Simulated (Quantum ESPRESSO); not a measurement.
# LiBr (Fm-3m): phonons against volume, part 3 of 8

Wanted: mode Grüneisen parameters of LiBr and a free-energy fit over volumes.

Experimental results on record:
- volume expansion coefficient 149.4 1e-6/K and heat capacity C_P per formula unit 48.9 J/mol/K near room temperature (given in “High-Throughput Prediction of Finite-Temperature Properties using the Quasi-Harmonic Approximation”, 2016, arXiv:1603.06924)
- volume expansion coefficient 146.7 1e-6/K near room temperature (given in “Descriptors for thermal expansion in solids”, 2017, arXiv:1701.03966)

Quantum ESPRESSO 7.5; DFT LDA, scalar-relativistic, plane waves, PseudoDojo norm-conserving pseudopotentials.

So far. Step 2 (Probe on a coarse mesh): The start is under -2.8 GPa at this level and looks like an insulator or semiconductor on this mesh. Step 3 (Finding the static equilibrium): After the last step pw.x solved the final cell once more on a basis chosen for it, which moves the energy without moving the atoms.

## 4. Self-consistent run

A tight ground state at this cell gives the energy of this member; its pressure is the stress at this cutoff, which can carry an offset from the finite basis.

scf.in

```
 &control
    calculation='scf',
    prefix='x',
    outdir='./tmp',
    pseudo_dir='./pseudo',
    tprnfor=.true.,
    tstress=.true.,
 /
 &system
    ibrav=0,
    nat=2,
    ntyp=2,
    ecutwfc=74.0,
    occupations='fixed',
    nbnd=7,
 /
 &electrons
    conv_thr=1.0d-12,
    mixing_beta=0.7,
    electron_maxstep=100,
 /
ATOMIC_SPECIES
 Li      6.9400  Li.upf
 Br     79.9040  Br.upf
CELL_PARAMETERS angstrom
     0.000000000    2.654754488    2.654754488
     2.654754488    0.000000000    2.654754488
     2.654754488    2.654754488    0.000000000
ATOMIC_POSITIONS crystal
 Li     0.000000000   0.000000000   0.000000000
 Br     0.500000000   0.500000000   0.500000000
K_POINTS automatic
 8 8 8 0 0 0
```

On the command line:

```bash
$ OMP_NUM_THREADS=1 mpirun -n 8 pw.x -nk 8 -in scf.in > scf.out
```

The log of the run:

```text
[banner, memory and clock lines left out]
Program PWSCF v.7.5

     Message from routine setup:
     using ibrav=0 with symmetry is DISCOURAGED, use correct ibrav instead

     G-vector sticks info

     bravais-lattice index     =            0
     lattice parameter (alat)  =       7.0948  a.u.
     unit-cell volume          =     252.5223 (a.u.)^3
     number of atoms/cell      =            2
     number of atomic types    =            2
     number of electrons       =        10.00
     number of Kohn-Sham states=            7
     kinetic-energy cutoff     =      74.0000  Ry
     charge density cutoff     =     296.0000  Ry
     scf convergence threshold =      1.0E-12
     mixing beta               =       0.7000
     number of iterations used =            8  plain     mixing
     Exchange-correlation= SLA  PW   NOGX NOGC
                           (   1   4   0   0   0   0   0)

     celldm(1)=   7.094768  celldm(2)=   0.000000  celldm(3)=   0.000000
     celldm(4)=   0.000000  celldm(5)=   0.000000  celldm(6)=   0.000000

     crystal axes: (cart. coord. in units of alat)
               a(1) = (   0.000000   0.707107   0.707107 )
               a(2) = (   0.707107   0.000000   0.707107 )
               a(3) = (   0.707107   0.707107   0.000000 )

     reciprocal axes: (cart. coord. in units 2 pi/alat)
               b(1) = ( -0.707107  0.707107  0.707107 )
               b(2) = (  0.707107 -0.707107  0.707107 )
               b(3) = (  0.707107  0.707107 -0.707107 )

     PseudoPot. # 1 for Li read from file:
     ./pseudo/Li.upf
     Pseudo is Norm-conserving, Zval =  3.0
     Using radial grid of 1944 points,  4 beta functions with:
                l(1) =   0
                l(2) =   0
                l(3) =   1
                l(4) =   1

     PseudoPot. # 2 for Br read from file:
     ./pseudo/Br.upf
     Pseudo is Norm-conserving + core correction, Zval =  7.0
     Using radial grid of 1084 points,  6 beta functions with:
                l(1) =   0
                l(2) =   0
                l(3) =   1
                l(4) =   1
                l(5) =   2
                l(6) =   2

     atomic species   valence    mass     pseudopotential
     Li                3.00     6.94000     Li( 1.00)
     Br                7.00    79.90400     Br( 1.00)

     48 Sym. Ops., with inversion, found

   Cartesian axes

     site n.     atom                  positions (alat units)
         1        Li     tau(   1) = (   0.0000000   0.0000000   0.0000000  )
         2        Br     tau(   2) = (   0.7071068   0.7071068   0.7071068  )

     number of k points=    29
                       cart. coord. in units 2pi/alat
        k(    1) = (   0.0000000   0.0000000   0.0000000), wk =   0.0039062
        k(    2) = (   0.0883883   0.0883883  -0.0883883), wk =   0.0312500
        k(    3) = (   0.1767767   0.1767767  -0.1767767), wk =   0.0312500
        k(    4) = (   0.2651650   0.2651650  -0.2651650), wk =   0.0312500
        k(    5) = (  -0.3535534  -0.3535534   0.3535534), wk =   0.0156250
        k(    6) = (   0.1767767   0.0000000   0.0000000), wk =   0.0234375
        k(    7) = (   0.2651650   0.0883883  -0.0883883), wk =   0.0937500
        k(    8) = (   0.3535534   0.1767767  -0.1767767), wk =   0.0937500
        k(    9) = (  -0.2651650  -0.4419417   0.4419417), wk =   0.0937500
        k(   10) = (  -0.1767767  -0.3535534   0.3535534), wk =   0.0937500
        k(   11) = (  -0.0883883  -0.2651650   0.2651650), wk =   0.0937500
        k(   12) = (   0.0000000  -0.1767767   0.1767767), wk =   0.0468750
        k(   13) = (   0.3535534   0.0000000   0.0000000), wk =   0.0234375
        k(   14) = (   0.4419417   0.0883883  -0.0883883), wk =   0.0937500
        k(   15) = (  -0.1767767  -0.5303301   0.5303301), wk =   0.0937500
        k(   16) = (  -0.0883883  -0.4419417   0.4419417), wk =   0.0937500
[...]
k(   22) = (   0.3535534   0.1767767   0.0000000), wk =   0.0937500
        k(   23) = (  -0.2651650  -0.4419417   0.6187184), wk =   0.1875000
        k(   24) = (  -0.1767767  -0.3535534   0.5303301), wk =   0.0937500
        k(   25) = (  -0.1767767  -0.5303301   0.7071068), wk =   0.0937500
        k(   26) = (  -0.0883883  -0.4419417   0.6187184), wk =   0.1875000
        k(   27) = (   0.0000000  -0.3535534   0.5303301), wk =   0.0937500
        k(   28) = (  -0.7071068   0.1767767  -0.0000000), wk =   0.0468750
        k(   29) = (  -0.7071068   0.3535534   0.0000000), wk =   0.0234375

     Dense  grid:    21595 G-vectors     FFT dimensions: (  40,  40,  40)

     Initial potential from superposition of free atoms

     starting charge       9.9953, renormalised to      10.0000
     Starting wfcs are    6 randomized atomic wfcs +    1 random wfcs

     per-process dynamical memory:    17.5 Mb

     Self-consistent Calculation

     iteration #  1     ecut=    74.00 Ry     beta= 0.70
     Davidson diagonalization with overlap
     ethr =  1.00E-02,  avg # of iterations =  4.8

     Threshold (ethr) on eigenvalues was too large:
     Diagonalizing with lowered threshold

     Davidson diagonalization with overlap
     ethr =  8.30E-05,  avg # of iterations =  4.4

     total energy              =     -46.03039224 Ry
     estimated scf accuracy    <       0.00791445 Ry

     iteration #  2     ecut=    74.00 Ry     beta= 0.70
     Davidson diagonalization with overlap
     ethr =  7.91E-05,  avg # of iterations =  2.1

     total energy              =     -46.03183369 Ry
     estimated scf accuracy    <       0.00069567 Ry

     iteration #  3     ecut=    74.00 Ry     beta= 0.70
     Davidson diagonalization with overlap
     ethr =  6.96E-06,  avg # of iterations =  3.6

     total energy              =     -46.03196178 Ry
     estimated scf accuracy    <       0.00003800 Ry

     iteration #  4     ecut=    74.00 Ry     beta= 0.70
     Davidson diagonalization with overlap
     ethr =  3.80E-07,  avg # of iterations =  1.7

     total energy              =     -46.03196284 Ry
     estimated scf accuracy    <       0.00000095 Ry

     iteration #  5     ecut=    74.00 Ry     beta= 0.70
     Davidson diagonalization with overlap
     ethr =  9.47E-09,  avg # of iterations =  2.0

     total energy              =     -46.03196317 Ry
     estimated scf accuracy    <       0.00000007 Ry

     iteration #  6     ecut=    74.00 Ry     beta= 0.70
     Davidson diagonalization with overlap
     ethr =  6.70E-10,  avg # of iterations =  2.0

     total energy              =     -46.03196318 Ry
     estimated scf accuracy    <          1.5E-10 Ry

     iteration #  7     ecut=    74.00 Ry     beta= 0.70
     Davidson diagonalization with overlap
     ethr =  1.52E-12,  avg # of iterations =  3.1

     total energy              =     -46.03196318 Ry
     estimated scf accuracy    <          1.6E-12 Ry

     iteration #  8     ecut=    74.00 Ry     beta= 0.70
     Davidson diagonalization with overlap
     ethr =  1.00E-13,  avg # of iterations =  1.5

     End of self-consistent calculation

          k = 0.0000 0.0000 0.0000 (  2733 PWs)   bands (ev):

   -40.4363 -11.1415   2.7482   2.7482   2.7482   7.9000  13.2168

          k = 0.0884 0.0884-0.0884 (  2710 PWs)   bands (ev):

   -40.4360 -11.0613   2.0510   2.6966   2.6966   8.4454  12.4784

          k = 0.1768 0.1768-0.1768 (  2716 PWs)   bands (ev):

   -40.4352 -10.8558   0.7659   2.5806   2.5806   8.7425  11.8567

          k = 0.2652 0.2652-0.2652 (  2725 PWs)   bands (ev):

   -40.4345 -10.6307  -0.2681   2.4755   2.4755   8.3573  10.9715

          k =-0.3536-0.3536 0.3536 (  2692 PWs)   bands (ev):

   -40.4341 -10.5306  -0.6578   2.4347   2.4347   8.1583  10.6667

          k = 0.1768 0.0000 0.0000 (  2721 PWs)   bands (ev):

   -40.4359 -11.0337   2.1220   2.5062   2.5062   8.7785  12.1256

          k = 0.2652 0.0884-0.0884 (  2723 PWs)   bands (ev):

   -40.4353 -10.8672   1.1147   2.3007   2.3843   9.4700  11.3835

          k = 0.3536 0.1768-0.1768 (  2718 PWs)   bands (ev):

   -40.4345 -10.6429   0.0548   2.1496   2.1965   9.2248  10.7167

          k =-0.2652-0.4419 0.4419 (  2720 PWs)   bands (ev):

   -40.4340 -10.4950  -0.5153   1.8987   2.2429   8.8870  10.5937

          k =-0.1768-0.3536 0.3536 (  2716 PWs)   bands (ev):

   -40.4341 -10.5297  -0.3788   1.7785   2.4155   8.9080  10.9554

          k =-0.0884-0.2652 0.2652 (  2710 PWs)   bands (ev):

   -40.4348 -10.7207   0.3973   1.8691   2.6249   9.2195  11.6037

          k = 0.0000-0.1768 0.1768 (  2721 PWs)   bands (ev):

   -40.4355 -10.9380   1.4156   2.2248   2.7470   9.0668  11.8742

          k = 0.3536 0.0000 0.0000 (  2706 PWs)   bands (ev):

   -40.4349 -10.7490   0.8645   1.9853   1.9853  10.1715  11.1896

          k = 0.4419 0.0884-0.0884 (  2725 PWs)   bands (ev):

   -40.4343 -10.5588   0.1549   1.6332   1.8052   9.7683  10.6254

          k =-0.1768-0.5303 0.5303 (  2713 PWs)   bands (ev):

   -40.4338 -10.4054  -0.2766   1.1077   1.8373   9.4341  11.2376

          k =-0.0884-0.4419 0.4419 (  2713 PWs)   bands (ev):

   -40.4337 -10.3924  -0.1870   0.7194   2.0693   9.3955  11.7540

          k = 0.0000-0.3536 0.3536 (  2720 PWs)   bands (ev):

[...]
k = 0.5303-0.0000 0.0000 (  2730 PWs)   bands (ev):

[...]
k =-0.0884-0.6187 0.6187 (  2716 PWs)   bands (ev):

[...]
k = 0.0000-0.5303 0.5303 (  2702 PWs)   bands (ev):

[...]
k =-0.7071 0.0000 0.0000 (  2698 PWs)   bands (ev):

[...]
k = 0.3536 0.1768 0.0000 (  2714 PWs)   bands (ev):

   -40.4347 -10.6874   0.5309   1.6337   2.3166  10.1590  10.8169

          k =-0.2652-0.4419 0.6187 (  2713 PWs)   bands (ev):

   -40.4340 -10.4932  -0.0825   1.2104   2.1161   9.9333  10.6233

          k =-0.1768-0.3536 0.5303 (  2710 PWs)   bands (ev):

   -40.4338 -10.4078  -0.3513   1.0967   2.0031   9.7338  10.6046

          k =-0.1768-0.5303 0.7071 (  2719 PWs)   bands (ev):

   -40.4338 -10.4030  -0.1903   1.1314   1.6446   9.7976  10.5982

          k =-0.0884-0.4419 0.6187 (  2716 PWs)   bands (ev):

   -40.4335 -10.3151  -0.1840   0.5768   1.5911   9.9259  11.5406

          k = 0.0000-0.3536 0.5303 (  2709 PWs)   bands (ev):

   -40.4336 -10.3545   0.0687   0.3527   1.8095  10.1117  11.2411

          k =-0.7071 0.1768-0.0000 (  2720 PWs)   bands (ev):

   -40.4334 -10.2729  -0.4923   0.9425   1.3691   9.5336  10.3558

          k =-0.7071 0.3536 0.0000 (  2720 PWs)   bands (ev):

   -40.4334 -10.2770   0.1405   0.1405   1.3787  10.9996  11.2792

     highest occupied, lowest unoccupied level (ev):     2.7482    7.9000

!    total energy              =     -46.03196318 Ry
     estimated scf accuracy    <          1.1E-14 Ry

     The total energy is the sum of the following terms:
     one-electron contribution =      -7.34874269 Ry
     hartree contribution      =       6.00620533 Ry
     xc contribution           =     -13.62447063 Ry
     ewald contribution        =     -31.06495519 Ry

     convergence has been achieved in   8 iterations

     Forces acting on atoms (cartesian axes, Ry/au):

     atom    1 type  1   force =    -0.00000000   -0.00000000    0.00000000
     atom    2 type  2   force =    -0.00000000    0.00000000    0.00000000

     Total force =     0.000000     Total SCF correction =     0.000000

     Computing stress (Cartesian axis) and pressure

          total   stress  (Ry/bohr**3)                   (kbar)     P=       -0.10
  -0.00000069   0.00000000   0.00000000           -0.10        0.00        0.00
   0.00000000  -0.00000069   0.00000000            0.00       -0.10        0.00
   0.00000000   0.00000000  -0.00000069            0.00        0.00       -0.10

     XML data file, charge density, pseudopotentials, collected wavefunctions
```

Wall time 2.4 s (8 MPI ranks of Arm Neoverse V1, shared host); 18 s of CPU time.

On a basis chosen for the relaxed cell the pressure is -0.01 GPa, small enough for phonons.

[end of part 3 of 8]

[Logs are printed without paths, hosts, clocks, repeated set-up lines and the standing remarks that a program may print on its own settings, such as how far it seeks lower states.]

[Hosts, paths, dates, database ids (printed as entryN), source tags and the programs' standing remarks are cut or masked in the printed files.]

[A step with changed settings may run another functional than the one named; its input shows which.]

[Of the runs on displaced cells, only some may be shown.]
